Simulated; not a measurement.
## Ru_Al (−1) in a 54-atom cell of AlN (F-43m)

Aim: the structure, spin and electronic states of Ru_Al in AlN (F-43m) with charge −1. The model is a cell of 54 host atoms with 1 Al taken out and 1 Ru put in.

Main program and level: unnamed code; plane-wave PAW DFT, r2SCAN; relaxation and single points of a defect supercell at fixed charge in a uniform background.

## (1) Set-up

The cell holds 54 atoms: 26 Al, 27 N and 1 Ru. Its edges and angles: a = 9.269 Å, b = 9.269 Å, c = 9.269 Å, α = 60.0°, β = 60.0°, γ = 60.0°. It derives from AlN (space group F-43m). Nearest the centre at fractional (0.333, 0.667, 0.667): Ru35 at 0.00 Å, N34 at 1.89 Å, N30 at 1.89 Å, N18 at 1.89 Å, N36 at 1.89 Å, Al23 at 3.09 Å, Al31 at 3.09 Å, Al5 at 3.09 Å. The cell carries charge −1.

As a file:

```xyz
54
Lattice="0.0000 6.5542 6.5542 6.5542 0.0000 6.5542 6.5542 6.5542 0.0000" Properties=species:S:1:pos:R:3 pbc="T T T"
Al    0.0000    0.0000    0.0000
N     1.0924    1.0924    1.0924
Al    2.1847    2.1847    0.0000
N     3.2771    3.2771    1.0924
Al    4.3695    4.3695    0.0000
N     5.4618    5.4618    1.0924
Al    2.1847    0.0000    2.1847
N     3.2771    1.0924    3.2771
Al    4.3695    2.1847    2.1847
N     5.4618    3.2771    3.2771
Al    6.5542    4.3695    2.1847
N     7.6466    5.4618    3.2771
Al    4.3695    0.0000    4.3695
N     5.4618    1.0924    5.4618
Al    6.5542    2.1847    4.3695
N     7.6466    3.2771    5.4618
Al    8.7389    4.3695    4.3695
N     9.8313    5.4618    5.4618
Al    0.0000    2.1847    2.1847
N     1.0924    3.2771    3.2771
Al    2.1847    4.3695    2.1847
N     3.2771    5.4618    3.2771
Al    4.3695    6.5542    2.1847
N     5.4618    7.6466    3.2771
Al    2.1847    2.1847    4.3695
N     3.2771    3.2771    5.4618
Al    4.3695    4.3695    4.3695
N     5.4618    5.4618    5.4618
Al    6.5542    6.5542    4.3695
N     7.6466    7.6466    5.4618
Al    4.3695    2.1847    6.5542
N     5.4618    3.2771    7.6466
Al    6.5542    4.3695    6.5542
N     7.6466    5.4618    7.6466
Ru    8.7389    6.5542    6.5542
N     9.8313    7.6466    7.6466
Al    0.0000    4.3695    4.3695
N     1.0924    5.4618    5.4618
Al    2.1847    6.5542    4.3695
N     3.2771    7.6466    5.4618
Al    4.3695    8.7389    4.3695
N     5.4618    9.8313    5.4618
Al    2.1847    4.3695    6.5542
N     3.2771    5.4618    7.6466
Al    4.3695    6.5542    6.5542
N     5.4618    7.6466    7.6466
Al    6.5542    8.7389    6.5542
N     7.6466    9.8313    7.6466
Al    4.3695    4.3695    8.7389
N     5.4618    5.4618    9.8313
Al    6.5542    6.5542    8.7389
N     7.6466    7.6466    9.8313
Al    8.7389    8.7389    8.7389
N     9.8313    9.8313    9.8313
```

The host's dielectric constants go in as inputs: 4.64 for the electrons alone, 8.51 with the ions, computed on the host (DFPT, PBEsol, on the r2SCAN cell), and a cell off the functional's own equilibrium shifts the ionic part.

The cell's shortest repeat is 9.3 Å.

## (2) Geometry, r2SCAN

Random displacements of about 0.05 Å break the site symmetry at the start, so that the relaxation can reach a distorted minimum if there is one. Forces are taken at one point at (¼, ¼, ¼). The cell holds 1 electron more than the neutral one, with a uniform background that keeps it neutral on the whole.

Contents of qm1.relax/input.yaml:

```yaml
crystal:
  lattice:
    - [0.0, 6.55418986, 6.55418986]
    - [6.55418986, 0.0, 6.55418986]
    - [6.55418986, 6.55418986, 0.0]
  atoms:
    - { symbol: Al, position: [0.0, 0.0, 0.0] }
    - { symbol: "N", position: [0.08333333, 0.08333333, 0.08333333] }
    - { symbol: Al, position: [0.0, 0.0, 0.33333333] }
    - { symbol: "N", position: [0.08333333, 0.08333333, 0.41666667] }
    - { symbol: Al, position: [0.0, 0.0, 0.66666667] }
    - { symbol: "N", position: [0.08333333, 0.08333333, 0.75] }
    - { symbol: Al, position: [0.0, 0.33333333, 0.0] }
    - { symbol: "N", position: [0.08333333, 0.41666667, 0.08333333] }
    - { symbol: Al, position: [0.0, 0.33333333, 0.33333333] }
    - { symbol: "N", position: [0.08333333, 0.41666667, 0.41666667] }
    - { symbol: Al, position: [0.0, 0.33333333, 0.66666667] }
    - { symbol: "N", position: [0.08333333, 0.41666667, 0.75] }
    - { symbol: Al, position: [0.0, 0.66666667, 0.0] }
    - { symbol: "N", position: [0.08333333, 0.75, 0.08333333] }
    - { symbol: Al, position: [0.0, 0.66666667, 0.33333333] }
    - { symbol: "N", position: [0.08333333, 0.75, 0.41666667] }
    - { symbol: Al, position: [0.0, 0.66666667, 0.66666667] }
    - { symbol: "N", position: [0.08333333, 0.75, 0.75] }
    - { symbol: Al, position: [0.33333333, 0.0, 0.0] }
    - { symbol: "N", position: [0.41666667, 0.08333333, 0.08333333] }
    - { symbol: Al, position: [0.33333333, 0.0, 0.33333333] }
    - { symbol: "N", position: [0.41666667, 0.08333333, 0.41666667] }
    - { symbol: Al, position: [0.33333333, 0.0, 0.66666667] }
    - { symbol: "N", position: [0.41666667, 0.08333333, 0.75] }
    - { symbol: Al, position: [0.33333333, 0.33333333, 0.0] }
    - { symbol: "N", position: [0.41666667, 0.41666667, 0.08333333] }
    - { symbol: Al, position: [0.33333333, 0.33333333, 0.33333333] }
    - { symbol: "N", position: [0.41666667, 0.41666667, 0.41666667] }
    - { symbol: Al, position: [0.33333333, 0.33333333, 0.66666667] }
    - { symbol: "N", position: [0.41666667, 0.41666667, 0.75] }
    - { symbol: Al, position: [0.33333333, 0.66666667, 0.0] }
    - { symbol: "N", position: [0.41666667, 0.75, 0.08333333] }
    - { symbol: Al, position: [0.33333333, 0.66666667, 0.33333333] }
    - { symbol: "N", position: [0.41666667, 0.75, 0.41666667] }
    - { symbol: Ru, position: [0.33333333, 0.66666667, 0.66666667] }
    - { symbol: "N", position: [0.41666667, 0.75, 0.75] }
    - { symbol: Al, position: [0.66666667, 0.0, 0.0] }
    - { symbol: "N", position: [0.75, 0.08333333, 0.08333333] }
    - { symbol: Al, position: [0.66666667, 0.0, 0.33333333] }
    - { symbol: "N", position: [0.75, 0.08333333, 0.41666667] }
    - { symbol: Al, position: [0.66666667, 0.0, 0.66666667] }
    - { symbol: "N", position: [0.75, 0.08333333, 0.75] }
    - { symbol: Al, position: [0.66666667, 0.33333333, 0.0] }
    - { symbol: "N", position: [0.75, 0.41666667, 0.08333333] }
    - { symbol: Al, position: [0.66666667, 0.33333333, 0.33333333] }
    - { symbol: "N", position: [0.75, 0.41666667, 0.41666667] }
    - { symbol: Al, position: [0.66666667, 0.33333333, 0.66666667] }
    - { symbol: "N", position: [0.75, 0.41666667, 0.75] }
    - { symbol: Al, position: [0.66666667, 0.66666667, 0.0] }
    - { symbol: "N", position: [0.75, 0.75, 0.08333333] }
    - { symbol: Al, position: [0.66666667, 0.66666667, 0.33333333] }
    - { symbol: "N", position: [0.75, 0.75, 0.41666667] }
    - { symbol: Al, position: [0.66666667, 0.66666667, 0.66666667] }
    - { symbol: "N", position: [0.75, 0.75, 0.75] }
  host:
    repeats: [3, 3, 3]
    atoms:
      - { symbol: Al, position: [0.0, 0.0, 0.0] }
      - { symbol: "N", position: [0.25, 0.25, 0.25] }
total_charge: -1
basis:
  ecutwfc: 500
  xc_grid: 2
hamiltonian:
  xc: r2scan
  pseudopotentials: { kind: paw, paw: { folder: soft_1 } }
kpoints:
  mp_grid: { grid: [1, 1, 1], shift: [0.25, 0.25, 0.25] }
scf:
  occupations: { method: fixed }
  max_iter: 100
output:
  forces: true
  charged_corrections:
    epsilon: 4.64
    static_epsilon: 8.51
    defect_position: [0.333333, 0.666667, 0.666667]
relax:
  f_tol: 0.02
  max_steps: 80
  random_displacement: { amplitude: 0.05, seed: 7760 }
checkpoint:
  write: "../qm1.relax.run"
  compress: false
  write_wavefunctions: true
  write_every: 100000
```

Run with:

```
$ dft run input.yaml --threads 4 --pin off --max-ram 7536MiB --backend cpu --events-out ev --progress --plain --runs-dir out
```

Numbers of over 12 decimals in the logs are rounded to 6 here.

The program printed:

```text
[... repeated set-up lines and file paths are left out, and long positions are rounded to six places ...]
Engine: dft, aarch64-unknown-linux-gnu
Pseudopotentials: kind: paw
Pseudopotential: Al, paw, valence charge 3, recommended cutoff 500 eV (meta_gga), soft_1/Al.paw
Pseudopotential: N, paw, valence charge 5, recommended cutoff 500 eV (meta_gga), soft_1/N.paw
Pseudopotential: Ru, paw, valence charge 16, recommended cutoff 500 eV (meta_gga), soft_1/Ru.paw
Functional definition: r2SCAN
  parameter k0 = 0.174
  parameter k1 = 0.065
  parameter a1 = 4.9479
  exchange = r2scan_x(k0 = k0, k1 = k1, a1 = a1)
  correlation = r2scan_c
Crystal: 54 atoms, lattice volume = 563.102 Å³
Basis set: ecut = 500 eV, 14331 PW (Γ), exchange–correlation on 144×144×144 points (8 copies of the dense FFT grid, shifted against one another)
Bands: 169, of which v1, the nominal top of the filled ones, is band 115 counted from 1 (114 counted from 0)
Symmetry: 1 space group operations
k-points: 1
Non-local potential: Al, projectors of the file, l = 0: 2, l = 1: 2, l = 2: 1
Non-local potential: N, projectors of the file, l = 0: 2, l = 1: 2, l = 2: 1
Non-local potential: Ru, projectors of the file, l = 0: 3, l = 1: 2, l = 2: 2, l = 3: 1
PAW form: soft (Blöchl's): semilocal exchange-correlation on the pseudo side does not see the compensation charge
PAW frozen core: Al, regenerated for the run's functional (the file was generated under x = pbe(κ = 0.804, μ = 0.219515), c = pbe(β = 0.066725))
PAW frozen core: N, regenerated for the run's functional (the file was generated under x = pbe(κ = 0.804, μ = 0.219515), c = pbe(β = 0.066725))
PAW frozen core: Ru, regenerated for the run's functional (the file was generated under x = pbe(κ = 0.804, μ = 0.219515), c = pbe(β = 0.066725))
PAW one-centre angular grid: Al, 302 points (default); XC on 160 Gauss nodes
PAW one-centre angular grid: N, 302 points (default); XC on 160 Gauss nodes
PAW one-centre angular grid: Ru, 590 points (default); XC on 160 Gauss nodes
Initial density: superposition of atomic densities (chi_scale 0.1, normalization cell, long waves kept (reshape's long-wave potential 0.06 eV rms))
Initial wavefunctions: pseudopotential atomic-orbital guess
Functional: x = r2scan, c = r2scan; τ floored in thin density (d = 2e-4 eV/Å³)
SCF iter   1: F=—  HF=-30420.629579 eV  |F-HF|=—  |Δ(HF+E_count)|=         —  Δρ=1.32e-1  dr2=1.19e2  dr2_τ=1.45e1  ethr=3.10e-3  ⟨swp⟩=4.0  Hψ=545  notcnv=0  defer=51
preconditioner: auto → Resta (q_TF=auto, 2.350 Å⁻¹)  ε∞=3.5  [insulator: Δε(μ)=0.195 eV  Ē_g=14.882 eV  n_scr=136 (ndim 8)  ℏωp=23.3 eV  f_vac=0.000  ε∞_Penn≈3.5]
SCF iter   2: F=—  HF=-30393.696170 eV  |F-HF|=—  |Δ(HF+E_count)|=    2.69e1  Δρ=5.09e-2  dr2=1.20e1  dr2_τ=3.09e0  ethr=3.10e-3  ⟨swp⟩=4.0  Hψ=414  notcnv=0  defer=52
SCF iter   3: F=—  HF=-30396.057108 eV  |F-HF|=—  |Δ(HF+E_count)|=    2.36e0  Δρ=3.49e-2  dr2=1.00e1  dr2_τ=8.98e-1  ethr=3.10e-3  ⟨swp⟩=3.0  Hψ=300  notcnv=0  defer=51
SCF iter   4: F=—  HF=-30395.993613 eV  |F-HF|=—  |Δ(HF+E_count)|=   6.35e-2  Δρ=2.16e-2  dr2=3.61e0  dr2_τ=3.08e-1  ethr=3.10e-3  ⟨swp⟩=3.0  Hψ=295  notcnv=0  defer=52
SCF iter   5: F=—  HF=-30395.804590 eV  |F-HF|=—  |Δ(HF+E_count)|=   1.89e-1  Δρ=9.96e-3  dr2=8.91e-1  dr2_τ=1.80e-2  ethr=1.57e-3  ⟨swp⟩=2.0  Hψ=182  notcnv=0  defer=52
SCF iter   6: F=—  HF=-30395.745319 eV  |F-HF|=—  |Δ(HF+E_count)|=   5.93e-2  Δρ=3.13e-3  dr2=9.24e-2  dr2_τ=2.96e-3  ethr=3.87e-4  ⟨swp⟩=2.0  Hψ=170  notcnv=0  defer=52
SCF iter   7: F=—  HF=-30395.741126 eV  |F-HF|=—  |Δ(HF+E_count)|=   4.19e-3  Δρ=1.09e-3  dr2=5.24e-3  dr2_τ=6.24e-4  ethr=4.02e-5  ⟨swp⟩=2.0  Hψ=182  notcnv=0  defer=52
SCF iter   8: F=—  HF=-30395.741298 eV  |F-HF|=—  |Δ(HF+E_count)|=   1.72e-4  Δρ=2.95e-4  dr2=7.09e-4  dr2_τ=5.63e-5  ethr=2.28e-6  ⟨swp⟩=2.0  Hψ=170  notcnv=0  defer=52
SCF iter   9: F=—  HF=-30395.741321 eV  |F-HF|=—  |Δ(HF+E_count)|=   2.31e-5  Δρ=1.09e-4  dr2=6.20e-5  dr2_τ=5.49e-6  ethr=3.08e-7  ⟨swp⟩=2.0  Hψ=168  notcnv=0  defer=52
SCF iter  10: F=-30395.741339 eV  HF=-30395.741340 eV  |F-HF|=1.16e-6  |Δ(HF+E_count)|=   1.86e-5  Δρ=4.42e-5  dr2=8.16e-6  dr2_τ=1.14e-6  ethr=4.35e-9  ⟨swp⟩=3.0  Hψ=494  notcnv=0
SCF 1 converged in 10 iterations: F = -30395.741339 eV  dr2 = 8.16e-6
  greatest PAW one-centre occupation: 1.000 electrons in one spin orbital (limit 2), on the Ru atom at site 34 (counted from 0), in its partial waves of l = 1
relax step   1: F+E_penalty+E_count = -30395.74133853 eV  Δ(F+E_penalty+E_count) = +0.000e0 eV  max|allowed force component| = 3.581e0 eV/Å  Δτ_max = 0.0000 Å  (10 SCF iters, dr2 threshold 1.00e-5 eV, accepted)
[... the SCF cycles and remarks between the steps are left out from here to the last step ...]
relax step   2: F+E_penalty+E_count = -30397.86248681 eV  Δ(F+E_penalty+E_count) = -2.121e0 eV  max|allowed force component| = 1.857e0 eV/Å  Δτ_max = 0.1240 Å  (7 SCF iters, dr2 threshold 1.00e-4 eV, accepted)
relax step   3: F+E_penalty+E_count = -30398.66253148 eV  Δ(F+E_penalty+E_count) = -8.000e-1 eV  max|allowed force component| = 3.858e-1 eV/Å  Δτ_max = 0.1345 Å  (7 SCF iters, dr2 threshold 1.00e-4 eV, accepted)
relax step   4: F+E_penalty+E_count = -30398.70570780 eV  Δ(F+E_penalty+E_count) = -4.318e-2 eV  max|allowed force component| = 2.744e-1 eV/Å  Δτ_max = 0.0220 Å  (6 SCF iters, dr2 threshold 9.30e-6 eV, accepted)
relax step   5: F+E_penalty+E_count = -30398.73160801 eV  Δ(F+E_penalty+E_count) = -2.590e-2 eV  max|allowed force component| = 4.028e-1 eV/Å  Δτ_max = 0.0399 Å  (7 SCF iters, dr2 threshold 4.71e-6 eV, accepted)
relax step   6: F+E_penalty+E_count = -30398.78126750 eV  Δ(F+E_penalty+E_count) = -4.966e-2 eV  max|allowed force component| = 5.667e-1 eV/Å  Δτ_max = 0.0555 Å  (6 SCF iters, dr2 threshold 8.21e-5 eV, accepted)
relax step   7: F+E_penalty+E_count = -30399.04409969 eV  Δ(F+E_penalty+E_count) = -2.628e-1 eV  max|allowed force component| = 5.126e-1 eV/Å  Δτ_max = 0.1978 Å  (7 SCF iters, dr2 threshold 1.00e-4 eV, accepted)
relax step   8: F+E_penalty+E_count = -30399.05992553 eV  Δ(F+E_penalty+E_count) = -1.583e-2 eV  max|allowed force component| = 7.130e-1 eV/Å  Δτ_max = 0.1951 Å  (7 SCF iters, dr2 threshold 1.00e-4 eV, accepted)
relax step   9: F+E_penalty+E_count = -30399.13832312 eV  Δ(F+E_penalty+E_count) = -7.840e-2 eV  max|allowed force component| = 1.521e-1 eV/Å  Δτ_max = 0.0982 Å  (7 SCF iters, dr2 threshold 1.00e-4 eV, accepted)
relax step  10: F+E_penalty+E_count = -30399.14712738 eV  Δ(F+E_penalty+E_count) = -8.804e-3 eV  max|allowed force component| = 6.415e-2 eV/Å  Δτ_max = 0.0207 Å  (7 SCF iters, dr2 threshold 1.45e-6 eV, accepted)
relax step  11: F+E_penalty+E_count = -30399.14813491 eV  Δ(F+E_penalty+E_count) = -1.008e-3 eV  max|allowed force component| = 1.059e-1 eV/Å  Δτ_max = 0.0095 Å  (7 SCF iters, accepted)
relax step  12: F+E_penalty+E_count = -30399.14853544 eV  Δ(F+E_penalty+E_count) = -4.005e-4 eV  max|allowed force component| = 5.604e-2 eV/Å  Δτ_max = 0.0059 Å  (5 SCF iters, dr2 threshold 1.99e-6 eV, accepted)
relax step  13: F+E_penalty+E_count = -30399.14870017 eV  Δ(F+E_penalty+E_count) = -1.647e-4 eV  max|allowed force component| = 2.390e-3 eV/Å  Δτ_max = 0.0025 Å  (5 SCF iters, dr2 threshold 8.80e-7 eV, accepted)
iter 1 solved again at ethr=1.01e-10 eV; its pass at ethr=3.10e-3 eV (dr2=2.31e-7 eV) is discarded
SCF iter   1: F=—  HF=-30399.148700 eV  |F-HF|=—  |Δ(HF+E_count)|=         —  Δρ=6.87e-6  dr2=2.32e-7  dr2_τ=1.50e-8  ethr=1.01e-10  ⟨swp⟩=1.0  Hψ=397  notcnv=0  defer=48
SCF iter   2: F=-30399.148700 eV  HF=-30399.148700 eV  |F-HF|=1.81e-8  |Δ(HF+E_count)|=   2.48e-8  Δρ=4.27e-6  dr2=9.17e-8  dr2_τ=1.28e-8  ethr=4.35e-11  ⟨swp⟩=2.0  Hψ=523  notcnv=0
SCF 14 converged in 2 iterations: F = -30399.148700 eV  dr2 = 9.17e-8
relax step  14: F+E_penalty+E_count = -30399.14870024 eV  Δ(F+E_penalty+E_count) = -6.736e-8 eV  max|allowed force component| = 2.103e-3 eV/Å  Δτ_max = 0.0000 Å  (2 SCF iters, accepted)
NSCF: frozen V_eff on 1 k-points
the band table was solved once a step of the walk had ended and its energy, with any forces and stress, was formed, with the checks that follow a solve (931 applications of the Hamiltonian). They found nothing against the state; [...]
iter 1 solved again at ethr=4.01e-11 eV; its pass at ethr=3.10e-3 eV (dr2=9.21e-8 eV) is discarded
SCF iter   1: F=—  HF=-30399.148700 eV  |F-HF|=—  |Δ(HF+E_count)|=         —  Δρ=4.27e-6  dr2=9.17e-8  dr2_τ=1.28e-8  ethr=4.01e-11  ⟨swp⟩=1.0  Hψ=472  notcnv=0
SCF iter   2: F=-30399.148700 eV  HF=-30399.148700 eV  |F-HF|=9.85e-9  |Δ(HF+E_count)|=   1.40e-8  Δρ=2.74e-6  dr2=4.06e-8  dr2_τ=5.19e-9  ethr=3.99e-11  ⟨swp⟩=4.0  Hψ=450  notcnv=0
SCF 15 converged in 2 iterations: F = -30399.148700 eV  dr2 = 4.06e-8
NSCF: frozen V_eff on 1 k-points
the band table was solved once a step of the walk had ended and its energy, with any forces and stress, was formed, with the checks that follow a solve (658 applications of the Hamiltonian). They found nothing against the state; [...]
SCF converged after 2 iterations
Free energy (F): -30399.148700 eV
Harris-Foulkes:  -30399.148700 eV  (|F-HF|=9.85e-9)
Internal energy: -30399.148700 eV  (E = F + TS)
E sigma→0 (E₀):  -30399.148700 eV
Fermi energy:    9.736190 eV
--- Per-component energies (eV) ---
  E_band       = 92.887102
  E_kinetic    = 4723.407236
  E_local      = -8503.379150  (includes V_loc(G=0)·N_el)
  E_nonlocal   = 1588.716657
  E_hartree    = 3230.631190
  E_xc         = -2736.777937
  E_vxc        = -3402.029328  (∫ρ·V_xc dr)
  E_paw        = -19383.931251  (= ΣΔE_a)
  E_vpaw       = -961.214877  (= ΣTr[D̂ρ^β])
  E_aug_tail   = 0.000524  (compensation charges beyond the density's cutoff)
  E_vtau       = 186.116631  (kinetic-family band-sum trace: ∫τ·v_τ [+ j·A + Jᵃ·Aᵃ] dr)
  E_ewald      = -9315.143956
  E_core_change = -2.672012  (= ΣΔE_core)
  E_smearing   = -0.000000  (= −TS)
  E_closure    = 0.000000  (closes the sum)
  E_deformation_potential = -17.497301  (in the stress; not in F)
  Σ components = -30399.148700   (vs F -30399.148700, Δ=0.00e0)
--- Forces (eV/Å), atoms counted from 1 ---
  atom   1  Al     0.00006584     0.00016207     0.00025030
  atom   2  N     -0.00194283    -0.00065824     0.00014607
  [... 2 atoms left out ...]
  atom   5  Al    -0.00195833    -0.00033498    -0.00034974
  [... 7 atoms left out ...]
  atom  13  Al    -0.00137488    -0.00087686    -0.00029433
  [... 4 atoms left out ...]
  atom  18  N     -0.00049913    -0.00028311    -0.00026244
  [... 4 atoms left out ...]
  atom  23  Al     0.00012801    -0.00138090     0.00116933
  [... 6 atoms left out ...]
  atom  30  N     -0.00054215    -0.00076326     0.00050362
  atom  31  Al     0.00039352     0.00108522    -0.00079983
  [... 2 atoms left out ...]
  atom  34  N     -0.00057507     0.00038459     0.00023121
  atom  35  Ru    -0.00267731    -0.00001878    -0.00060500
  atom  36  N     -0.00172605    -0.00125670    -0.00144934
  [... 16 atoms left out ...]
  atom  53  Al    -0.00217028     0.00058164     0.00055261
  [... 1 atom left out ...]
  max |Σ_I F_I| component: 3.31e-2 eV/Å
--- Charged-cell corrections in eV (Makov–Payne, q = -1.000 e, ε = 8.510) ---
  F (periodic)     = -30399.148700  (uncorrected; the corrections below are reported, never added to it)
  E_corr1          = +0.295917  (monopole, q²α_M/2εL)
  F Makov-Payne    = -30398.852784  (F + E_corr1; no measured alignment; for a localised charge, not one spread in a band: unchecked)
  no potential alignment in this run, which stands beside a crystal: run the host's input off dft write-host-input, and read the two finished runs by dft place-levels (neither reads a slab, a wire or a sheet, whose cell leaves a vacuum)
--- Band table (eV) ---
  k-point 0: bands = ["-65.0325", "-34.8360", "-34.8359", "-33.3697", [... 161 left out ...] "18.3120", "18.4019", "18.4020", "18.7968"]
--- Relaxed structure (14 steps of the walk, 14 accepted, 0 SCFs on fresh bases) ---
  F+E_penalty+E_count = -30399.14870024 eV   max|allowed force component| = 2.103e-3 eV/Å
  atoms:
    - { symbol: Al, position: [0.002542, 0.000367, -0.000906] }
    - { symbol: N, position: [0.084920, 0.084466, 0.083206] }
    [... 2 atoms left out ...]
    - { symbol: Al, position: [0.000333, 0.005045, 0.666821] }
    [... 7 atoms left out ...]
    - { symbol: Al, position: [0.000328, 0.668078, 0.003801] }
    [... 4 atoms left out ...]
    - { symbol: N, position: [0.064674, 0.759132, 0.757886] }
    [... 4 atoms left out ...]
    - { symbol: Al, position: [0.337448, -0.001918, 0.668802] }
    [... 6 atoms left out ...]
    - { symbol: N, position: [0.426442, 0.397373, 0.757879] }
    - { symbol: Al, position: [0.337443, 0.670101, -0.003221] }
    [... 2 atoms left out ...]
    - { symbol: N, position: [0.426439, 0.759119, 0.396130] }
    - { symbol: Ru, position: [0.315223, 0.647932, 0.646685] }
    - { symbol: N, position: [0.427097, 0.759767, 0.758463] }
    [... 16 atoms left out ...]
    - { symbol: Al, position: [0.665416, 0.670113, 0.668808] }
    [... 1 atom left out ...]
```

Run time: 2 min. Hardware: 4 threads of Arm Neoverse V1, shared host; peak memory 1.2 GiB; 7.6 min of CPU time.

(Continued in part 2 of 2.)

[Logs are printed without paths, hosts, clocks, repeated set-up lines and the standing remarks that a program may print on its own settings, such as how far it seeks lower states.]

[Hosts, paths, dates, database ids (printed as entryN), source tags and the programs' standing remarks are cut or masked in the printed files.]

[A defect's name tells the site on which it was built; relaxed atoms can leave that site.]

[For some hosts the program warned that the k-mesh of the response run may be too coarse for force constants and the static dielectric constant; such warnings are not shown here.]
